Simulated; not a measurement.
**Magnetic state of MnS from several starts**

Wanted: the moments of MnS and the energy of each order that was tried.

Method: r²SCAN with U = 1.6 eV on Mn d; plane-wave spin-polarised DFT, collinear, default PAW files, self-consistent single point.

Report form: the programs' logs are mostly left out.

In doubt: warnings of the run leave room for a lower electronic state (step 2), so energies may not be the lowest and differences between runs may mislead; couplings from runs with rigid moments are approximate, which bears on exchange couplings and what follows from them.

**1. The starting structure**

The structure is trigonal, space group R-3m (No. 166). The conventional cell has a = 3.660 Å, b = 3.660 Å, c = 8.913 Å, α = 90.00°, β = 90.00°, γ = 120.00°. Mn has 6 S at 2.58 Å nearest. Nearest to S lie 6 Mn at 2.58 Å. Farther neighbours and most contacts between anions are not listed.

**2. Order 1, typed as ferro ++**

The first start has every moment pointing the same way.

input.yaml

```yaml
crystal:
  lattice:
    - [1.8299960137, 1.0565486912, 5.9418405555]
    - [-1.8299960137, 1.0565486912, 5.9418405555]
    - [0.0, -2.1130973823, 5.9418405555]
  atoms:
    - { symbol: Mn, position: [0.0, 0.0, 0.0], spin: 4.5 }
    - { symbol: Mn, position: [0.5, 0.5, 0.5], spin: 4.5 }
    - { symbol: S, position: [0.74999955, 0.74999955, 0.74999955] }
    - { symbol: S, position: [0.25000045, 0.25000045, 0.25000045] }
magnetization:
  spin_polarized: true
kpoints:
  mp_grid: { grid: [10, 10, 10] }
hamiltonian:
  xc: r2scan
  hubbard: { sites: [{ species: Mn, l: d, u_eff: 1.6 }] }
scf:
  occupations: { method: fermi_dirac, width: 0.1 }
checkpoint:
  write: ground.run
  compress: false
  write_wavefunctions: false
  write_every: 100000
```

Command:

```sh
dft run input.yaml --threads 2 --pin off --max-ram 5120MiB --backend cpu --events-out ev --progress --plain --runs-dir out
```

Elapsed: 47 s, on 2 threads of Arm Neoverse V1, shared host; peak memory 0.89 GiB; 88 s of CPU time.

Site moment by atom:

| atom | site moment (μB) |
| --- | --- |
| Mn1 | 4.48 |
| Mn2 | 4.48 |
| S3 | 0.16 |
| S4 | 0.16 |

The run ends ferromagnetic, with moments up to 4.48 μB.

**3. Run 2 (antiferro q=(0,1/2,1/2) +−+−)**

Wavevectors q are in fractions of the reciprocal vectors of the first cell as typed.

Now an order with opposed moments, at the same cutoff and smearing.

The shells start from the occupation matrices of the lowest run so far, in the hope that the orders share one orbital state.

The cell is doubled to 8 atoms to hold this order.

input.yaml

```yaml
crystal:
  lattice:
    - [1.8299960137, 1.0565486912, 5.9418405555]
    - [-3.6599920274, 2.1130973824, 11.883681111]
    - [-1.8299960137, -1.0565486911, 11.883681111]
  atoms:
    - { symbol: Mn, position: [0.0, 0.0, 0.0], spin: 4.5 }
    - { symbol: Mn, position: [0.0, 0.5, 0.0], spin: -4.5 }
    - { symbol: Mn, position: [0.5, 0.0, 0.5], spin: 4.5 }
    - { symbol: Mn, position: [0.5, 0.5, 0.5], spin: -4.5 }
    - { symbol: S, position: [0.74999955, 0.0, 0.74999955] }
    - { symbol: S, position: [0.74999955, 0.5, 0.74999955] }
    - { symbol: S, position: [0.25000045, 0.0, 0.25000045] }
    - { symbol: S, position: [0.25000045, 0.5, 0.25000045] }
magnetization:
  spin_polarized: true
kpoints:
  mp_grid: { grid: [10, 5, 10] }
hamiltonian:
  xc: r2scan
  hubbard:
    occupation_matrices:
      a0_more:
        matrix:
          - [0.9978, 0.0, 0.0, 0.0, 0.0]
          - [0.0, 0.9927, 0.0, 0.0, 0.0036]
          - [0.0, 0.0, 0.9927, 0.0036, 0.0]
          - [0.0, 0.0, 0.0036, 0.9952, 0.0]
          - [0.0, 0.0036, 0.0, 0.0, 0.9952]
      a0_less:
        matrix:
          - [0.0281, 0.0, 0.0, 0.0, 0.0]
          - [0.0, 0.0831, 0.0, 0.0, -0.0392]
          - [0.0, 0.0, 0.0831, -0.0392, 0.0]
          - [0.0, 0.0, -0.0392, 0.0559, 0.0]
          - [0.0, -0.0392, 0.0, 0.0, 0.0559]
      a1_more:
        matrix:
          - [0.9978, 0.0, 0.0, 0.0, 0.0]
          - [0.0, 0.9927, 0.0, 0.0, 0.0036]
          - [0.0, 0.0, 0.9927, 0.0036, 0.0]
          - [0.0, 0.0, 0.0036, 0.9952, 0.0]
          - [0.0, 0.0036, 0.0, 0.0, 0.9952]
      a1_less:
        matrix:
          - [0.0281, 0.0, 0.0, 0.0, 0.0]
          - [0.0, 0.0831, 0.0, 0.0, -0.0392]
          - [0.0, 0.0, 0.0831, -0.0392, 0.0]
          - [0.0, 0.0, -0.0392, 0.0559, 0.0]
          - [0.0, -0.0392, 0.0, 0.0, 0.0559]
    sites:
      - { site: 0, l: d, u_eff: 1.6, starting_ns: [{ spin: up, occupation_matrix: a0_more }, { spin: down, occupation_matrix: a0_less }] }
      - { site: 1, l: d, u_eff: 1.6, starting_ns: [{ spin: up, occupation_matrix: a0_less }, { spin: down, occupation_matrix: a0_more }] }
      - { site: 2, l: d, u_eff: 1.6, starting_ns: [{ spin: up, occupation_matrix: a1_more }, { spin: down, occupation_matrix: a1_less }] }
      - { site: 3, l: d, u_eff: 1.6, starting_ns: [{ spin: up, occupation_matrix: a1_less }, { spin: down, occupation_matrix: a1_more }] }
scf:
  occupations: { method: fermi_dirac, width: 0.1 }
  lower_state_search: "off"
checkpoint:
  write: ground.run
  compress: false
  write_wavefunctions: false
  write_every: 100000
output:
  write_density: true
  write_potential: true
  elf: true
  volumetric_format: npy
```

Run time: 2.6 min. Hardware: 2 threads; peak memory 2.6 GiB.

Site moment by atom:

| atom | site moment (μB) |
| --- | --- |
| Mn1 | 4.46 |
| Mn2 | -4.46 |
| Mn3 | 4.46 |
| Mn4 | -4.46 |
| S5 | -0.05 |
| S6 | 0.05 |
| S7 | -0.05 |
| S8 | 0.05 |

The run ends antiferromagnetic, with moments up to 4.46 μB, 9.71 meV an atom below the first run in free energy.

**4. Run 3 (antiferro +−)**

The density is converged from the given moments; the state reached depends on that start.

To compare like with like, the orbital state of the lowest run so far is carried over.

input.yaml

```yaml
crystal:
  lattice:
    - [1.8299960137, 1.0565486912, 5.9418405555]
    - [-1.8299960137, 1.0565486912, 5.9418405555]
    - [0.0, -2.1130973823, 5.9418405555]
  atoms:
    - { symbol: Mn, position: [0.0, 0.0, 0.0], spin: 4.5 }
    - { symbol: Mn, position: [0.5, 0.5, 0.5], spin: -4.5 }
    - { symbol: S, position: [0.74999955, 0.74999955, 0.74999955] }
    - { symbol: S, position: [0.25000045, 0.25000045, 0.25000045] }
magnetization:
  spin_polarized: true
kpoints:
  mp_grid: { grid: [10, 10, 10] }
hamiltonian:
  xc: r2scan
  hubbard:
    occupation_matrices:
      a0_more:
        matrix:
          - [0.9966, 0.0004, 0.0002, 0.0003, 0.0005]
          - [0.0004, 0.9919, 0.0001, 0.0002, 0.0035]
          - [0.0002, 0.0001, 0.9917, 0.0033, 0.0002]
          - [0.0003, 0.0002, 0.0033, 0.994, 0.0003]
          - [0.0005, 0.0035, 0.0002, 0.0003, 0.9943]
      a0_less:
        matrix:
          - [0.0304, -0.0006, -0.0003, -0.0005, -0.0009]
          - [-0.0006, 0.0841, -0.0013, 0.0004, -0.0385]
          - [-0.0003, -0.0013, 0.0856, -0.039, 0.0004]
          - [-0.0005, 0.0004, -0.039, 0.0586, -0.0011]
          - [-0.0009, -0.0385, 0.0004, -0.0011, 0.0574]
      a1_more:
        matrix:
          - [0.9966, 0.0004, 0.0002, 0.0003, 0.0005]
          - [0.0004, 0.9919, 0.0001, 0.0002, 0.0035]
          - [0.0002, 0.0001, 0.9917, 0.0033, 0.0002]
          - [0.0003, 0.0002, 0.0033, 0.994, 0.0003]
          - [0.0005, 0.0035, 0.0002, 0.0003, 0.9943]
      a1_less:
        matrix:
          - [0.0304, -0.0006, -0.0003, -0.0005, -0.0009]
          - [-0.0006, 0.0841, -0.0013, 0.0004, -0.0385]
          - [-0.0003, -0.0013, 0.0856, -0.039, 0.0004]
          - [-0.0005, 0.0004, -0.039, 0.0586, -0.0011]
          - [-0.0009, -0.0385, 0.0004, -0.0011, 0.0574]
    sites:
      - { site: 0, l: d, u_eff: 1.6, starting_ns: [{ spin: up, occupation_matrix: a0_more }, { spin: down, occupation_matrix: a0_less }] }
      - { site: 1, l: d, u_eff: 1.6, starting_ns: [{ spin: up, occupation_matrix: a1_less }, { spin: down, occupation_matrix: a1_more }] }
scf:
  occupations: { method: fermi_dirac, width: 0.1 }
  lower_state_search: "off"
checkpoint:
  write: ground.run
  compress: false
  write_wavefunctions: false
  write_every: 100000
```

It took 2.9 min on 2 threads; peak memory 2.6 GiB; 5.7 min of CPU time.

Site moment by atom:

```
atom  site moment (μB)
 Mn1              4.39
 Mn2             -4.39
  S3              0.00
  S4              0.00
```

The run ends antiferromagnetic, with moments up to 4.39 μB, 40.1 meV an atom below the first run in free energy.

**5. Order 4, typed as antiferro q=(1/2,1/2,1/2) +−+−**

To compare like with like, the orbital state of the lowest run so far is carried over.

This order needs a doubled cell of 8 atoms.

input.yaml

```yaml
crystal:
  lattice:
    - [3.6599920274, 2.1130973824, 11.883681111]
    - [0.0, 2.1130973824, 11.883681111]
    - [1.8299960137, -1.0565486911, 11.883681111]
  atoms:
    - { symbol: Mn, position: [0.0, 0.0, 0.0], spin: 4.5 }
    - { symbol: Mn, position: [0.5, 0.0, 0.0], spin: -4.5 }
    - { symbol: Mn, position: [0.75, 0.5, 0.5], spin: 4.5 }
    - { symbol: Mn, position: [0.25, 0.5, 0.5], spin: -4.5 }
    - { symbol: S, position: [0.625000225, 0.74999955, 0.74999955] }
    - { symbol: S, position: [0.125000225, 0.74999955, 0.74999955] }
    - { symbol: S, position: [0.874999775, 0.25000045, 0.25000045] }
    - { symbol: S, position: [0.374999775, 0.25000045, 0.25000045] }
magnetization:
  spin_polarized: true
kpoints:
  mp_grid: { grid: [5, 10, 10] }
hamiltonian:
  xc: r2scan
  hubbard:
    occupation_matrices:
      a0_more:
        matrix:
          - [0.9965, 0.0, 0.0, 0.0, 0.0]
          - [0.0, 0.9913, 0.0, 0.0, 0.0043]
          - [0.0, 0.0, 0.9913, 0.0043, 0.0]
          - [0.0, 0.0, 0.0043, 0.9928, 0.0]
          - [0.0, 0.0043, 0.0, 0.0, 0.9928]
      a0_less:
        matrix:
          - [0.0299, 0.0, 0.0, 0.0, 0.0]
          - [0.0, 0.0966, 0.0, 0.0, -0.049]
          - [0.0, 0.0, 0.0966, -0.049, 0.0]
          - [0.0, 0.0, -0.049, 0.0657, 0.0]
          - [0.0, -0.049, 0.0, 0.0, 0.0657]
      a1_more:
        matrix:
          - [0.9965, 0.0, 0.0, 0.0, 0.0]
          - [0.0, 0.9913, 0.0, 0.0, 0.0043]
          - [0.0, 0.0, 0.9913, 0.0043, 0.0]
          - [0.0, 0.0, 0.0043, 0.9928, 0.0]
          - [0.0, 0.0043, 0.0, 0.0, 0.9928]
      a1_less:
        matrix:
          - [0.0299, 0.0, 0.0, 0.0, 0.0]
          - [0.0, 0.0966, 0.0, 0.0, -0.049]
          - [0.0, 0.0, 0.0966, -0.049, 0.0]
          - [0.0, 0.0, -0.049, 0.0657, 0.0]
          - [0.0, -0.049, 0.0, 0.0, 0.0657]
    sites:
      - { site: 0, l: d, u_eff: 1.6, starting_ns: [{ spin: up, occupation_matrix: a0_more }, { spin: down, occupation_matrix: a0_less }] }
      - { site: 1, l: d, u_eff: 1.6, starting_ns: [{ spin: up, occupation_matrix: a0_less }, { spin: down, occupation_matrix: a0_more }] }
      - { site: 2, l: d, u_eff: 1.6, starting_ns: [{ spin: up, occupation_matrix: a1_more }, { spin: down, occupation_matrix: a1_less }] }
      - { site: 3, l: d, u_eff: 1.6, starting_ns: [{ spin: up, occupation_matrix: a1_less }, { spin: down, occupation_matrix: a1_more }] }
scf:
  occupations: { method: fermi_dirac, width: 0.1 }
  lower_state_search: "off"
checkpoint:
  write: ground.run
  compress: false
  write_wavefunctions: false
  write_every: 100000
```

Run time: 2.4 min. Hardware: 2 threads; peak memory 3.9 GiB.

The run ends antiferromagnetic, with moments up to 4.43 μB, 26.1 meV an atom below the first run in free energy.

**6. Start 5: antiferro q=(0,1/2,1/2) +−+−**

The same order again, its shells started from the orbital state of the lowest run.

input.yaml, the sections that differ from step 5:

```yaml
crystal:
  lattice:
    - [1.8299960137, 1.0565486912, 5.9418405555]
    - [-3.6599920274, 2.1130973824, 11.883681111]
    - [-1.8299960137, -1.0565486911, 11.883681111]
  atoms:
    - { symbol: Mn, position: [0.0, 0.0, 0.0], spin: 4.5 }
    - { symbol: Mn, position: [0.0, 0.5, 0.0], spin: -4.5 }
    - { symbol: Mn, position: [0.5, 0.0, 0.5], spin: 4.5 }
    - { symbol: Mn, position: [0.5, 0.5, 0.5], spin: -4.5 }
    - { symbol: S, position: [0.74999955, 0.0, 0.74999955] }
    - { symbol: S, position: [0.74999955, 0.5, 0.74999955] }
    - { symbol: S, position: [0.25000045, 0.0, 0.25000045] }
    - { symbol: S, position: [0.25000045, 0.5, 0.25000045] }
kpoints:
  mp_grid: { grid: [10, 5, 10] }
# magnetization, hamiltonian, scf, checkpoint: as in step 5
```

The job ended after 3.3 min (2 threads; peak memory 3.8 GiB; 6.5 min of CPU time).

The run ends antiferromagnetic, with moments up to 4.46 μB, 9.71 meV an atom below the first run in free energy.

It ends on the same state as the earlier run of this order.

**7. Start 6: ferro ++**

The same order again, its shells started from the orbital state of the lowest run.

input.yaml

```yaml
crystal:
  lattice:
    - [1.8299960137, 1.0565486912, 5.9418405555]
    - [-1.8299960137, 1.0565486912, 5.9418405555]
    - [0.0, -2.1130973823, 5.9418405555]
  atoms:
    - { symbol: Mn, position: [0.0, 0.0, 0.0], spin: 4.5 }
    - { symbol: Mn, position: [0.5, 0.5, 0.5], spin: 4.5 }
    - { symbol: S, position: [0.74999955, 0.74999955, 0.74999955] }
    - { symbol: S, position: [0.25000045, 0.25000045, 0.25000045] }
magnetization:
  spin_polarized: true
kpoints:
  mp_grid: { grid: [10, 10, 10] }
hamiltonian:
  xc: r2scan
  hubbard:
    occupation_matrices:
      a0_more:
        matrix:
          - [0.9965, 0.0, 0.0, 0.0, 0.0]
          - [0.0, 0.9913, 0.0, 0.0, 0.0043]
          - [0.0, 0.0, 0.9913, 0.0043, 0.0]
          - [0.0, 0.0, 0.0043, 0.9928, 0.0]
          - [0.0, 0.0043, 0.0, 0.0, 0.9928]
      a0_less:
        matrix:
          - [0.0299, 0.0, 0.0, 0.0, 0.0]
          - [0.0, 0.0966, 0.0, 0.0, -0.049]
          - [0.0, 0.0, 0.0966, -0.049, 0.0]
          - [0.0, 0.0, -0.049, 0.0657, 0.0]
          - [0.0, -0.049, 0.0, 0.0, 0.0657]
      a1_more:
        matrix:
          - [0.9965, 0.0, 0.0, 0.0, 0.0]
          - [0.0, 0.9913, 0.0, 0.0, 0.0043]
          - [0.0, 0.0, 0.9913, 0.0043, 0.0]
          - [0.0, 0.0, 0.0043, 0.9928, 0.0]
          - [0.0, 0.0043, 0.0, 0.0, 0.9928]
      a1_less:
        matrix:
          - [0.0299, 0.0, 0.0, 0.0, 0.0]
          - [0.0, 0.0966, 0.0, 0.0, -0.049]
          - [0.0, 0.0, 0.0966, -0.049, 0.0]
          - [0.0, 0.0, -0.049, 0.0657, 0.0]
          - [0.0, -0.049, 0.0, 0.0, 0.0657]
    sites:
      - { site: 0, l: d, u_eff: 1.6, starting_ns: [{ spin: up, occupation_matrix: a0_more }, { spin: down, occupation_matrix: a0_less }] }
      - { site: 1, l: d, u_eff: 1.6, starting_ns: [{ spin: up, occupation_matrix: a1_more }, { spin: down, occupation_matrix: a1_less }] }
scf:
  occupations: { method: fermi_dirac, width: 0.1 }
  lower_state_search: "off"
checkpoint:
  write: ground.run
  compress: false
  write_wavefunctions: false
  write_every: 100000
```

Run time: 50 s. Hardware: 2 threads; peak memory 0.87 GiB; 96 s of CPU time.

The run ends ferromagnetic, with moments up to 4.48 μB.

It ends on the same state as the earlier run of this order.

**8. Ranking**

Lowest of the starts tried; no proof of the ground state. Ranking, by row:

```
                   typed order        final state  order kept  energy over the lowest (meV an atom)  energy (meV a magnetic atom)  largest moment (μB)  net moment (μB a cell)  atoms
                  antiferro +-  antiferromagnetic         yes                                     0                             0                4.387                       0      4
antiferro q=(1/2,1/2,1/2) +-+-  antiferromagnetic         yes                                 13.94                         27.88                4.429                       0      8
  antiferro q=(0,1/2,1/2) +-+-  antiferromagnetic         yes                                 30.34                         60.69                 4.46                       0      8
                      ferro ++      ferromagnetic         yes                                 40.05                         80.11                4.485                   9.994      4
```

**9. Do the couplings give these energies?**

Couplings from a run on the lowest state (rigid moments), the nearest shells, then any above a tenth of the largest J:

```csv
pair,distance (Å),mean J (meV),range within the shell (meV)
Mn–Mn,3.65,-1.57,0
Mn–Mn,3.66,-1.55,0
Mn–Mn,5.17,-4.82,0
Mn–Mn,6.31,-0.113,0
Mn–Mn,6.33,-0.149,0
Mn–Mn,6.34,-0.120,0
Mn–Mn,7.29,-0.306,0
Mn–Mn,7.32,-0.279,0
```

With E = −Σ J e·e over ordered pairs, summed pair by pair out to 11.53 Å, the orders cost (meV a magnetic atom):

| typed order | self-consistent | from the couplings |
| --- | --- | --- |
| antiferro +- | 0.0 | 0.0 |
| antiferro q=(1/2,1/2,1/2) +-+- | 27.9 | 34.7 |
| antiferro q=(0,1/2,1/2) +-+- | 60.7 | 50.7 |
| ferro ++ | 80.1 | 83.7 |

**10. What came out**

| Quantity | Value |
| --- | --- |
| lowest state found | antiferromagnetic (typed antiferro +−) |
| largest site moment in that state | 4.39 μB |
| net moment a cell in that state | 0 μB |
| next state | antiferromagnetic, 27.9 meV a magnetic atom higher |

In words: Of the runs that finished, the antiferromagnetic state from the start «antiferro +−» lies lowest, with moments up to 4.39 μB, 28 meV a magnetic atom below the next, another antiferromagnetic state. The moments on Mn change by no more than 3 % between the orders, so they keep their size. The couplings rank the orders as the self-consistent runs do; the largest miss is 9.98 meV, on an order at 60.7 meV.

To bear in mind: Only 4 distinct collinear end states were compared; further patterns, canted and longer-period orders are not in the ranking. The cell is a computed entry of a database, at its computed volume; whether it is the phase that this substance takes at low temperature was not checked, so the results belong to this structure alone. The program's own search for lower states was off in the run that this rests on.

[Logs and program files are shortened in this print: banners, set-up blocks, solver, clock and traceback lines can be left out without a mark of their own.]

[Logs are printed without paths, hosts, clocks, repeated set-up lines and the standing remarks that a program may print on its own settings, such as how far it seeks lower states.]

[Hosts, paths, dates, database ids (printed as entryN), source tags and the programs' standing remarks are cut or masked in the printed files.]

[Where a cell is said to come from a database of computed structures, the database is the Materials Project.]
